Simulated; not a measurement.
Records of electronic-structure calculations.

### LiMg (P-6m2): phonons and vibrational spectra

It takes space group P-6m2 (No. 187, hexagonal). Conventional cell: a = 3.105 Å, b = 3.105 Å, c = 5.033 Å, α = 90.00°, β = 90.00°, γ = 120.00°. Nearest to Li lie 6 Mg at 3.09 Å and 6 Li at 3.11 Å. Nearest to Mg lie 6 Li at 3.09 Å and 6 Mg at 3.11 Å. Farther neighbours are not listed.

| Quantity | Value |
| --- | --- |
| method | DFT PBEsol, scalar-relativistic, plane waves, PAW |
| program | unnamed code |
| settings of one run | cutoff 420 eV, 15×15×8 k-mesh, 3×3×2 q-mesh, Methfessel-Paxton occupations, smearing width 0.15 eV |
| cost | 2 runs, 2.2 min in all on 4 threads of Arm Neoverse V1, shared host (the runs of this entry) |
| notes | The program’s warnings: eigensolver not converged. With no gap, or one that is small against the smearing, the frequencies hang on the k mesh and the smearing, most of all near Kohn anomalies. The phonon runs are without spin polarisation, although the cell has an odd electron count. A phonon run warned that its eigensolver left some bands unconverged in a pass. These are harmonic frequencies at zero temperature: anharmonic shifts, linewidths and thermal expansion are left out. |
| space group (within 0.01 Å) | P-6m2 |
| volume per atom | 21.0 Å³ |
| electronic character | no gap on this mesh |
| highest optical mode at the zone centre (no LO-TO term) | 315 cm⁻¹ |
| lowest optical zone-centre mode | 146 cm⁻¹ |
| lowest mode on the q mesh (acoustic modes at Γ apart) | 71.8 cm⁻¹ |
| highest frequency on the path or at a solved wavevector | 315 cm⁻¹ |
| zero-point energy per atom | 37.5 meV |
| heat capacity at 300 K | 22.9 J/(mol atoms K) |
| vibrational entropy at 300 K | 28.8 J/(mol atoms K) |
| Debye temperature (second moment) | 398 K |
| imaginary modes on the 3×3×2 q mesh | none |

The structure is a minimum as far as tested: no mode is imaginary at the 6 irreducible wavevectors of the 3×3×2 mesh, and the softest away from the acoustic zeros lies at 72 cm⁻¹. The optical modes at Γ span 146 to 315 cm⁻¹.

[Hosts, paths, dates, database ids (printed as entryN), source tags and the programs' standing remarks are cut or masked in the printed files.]
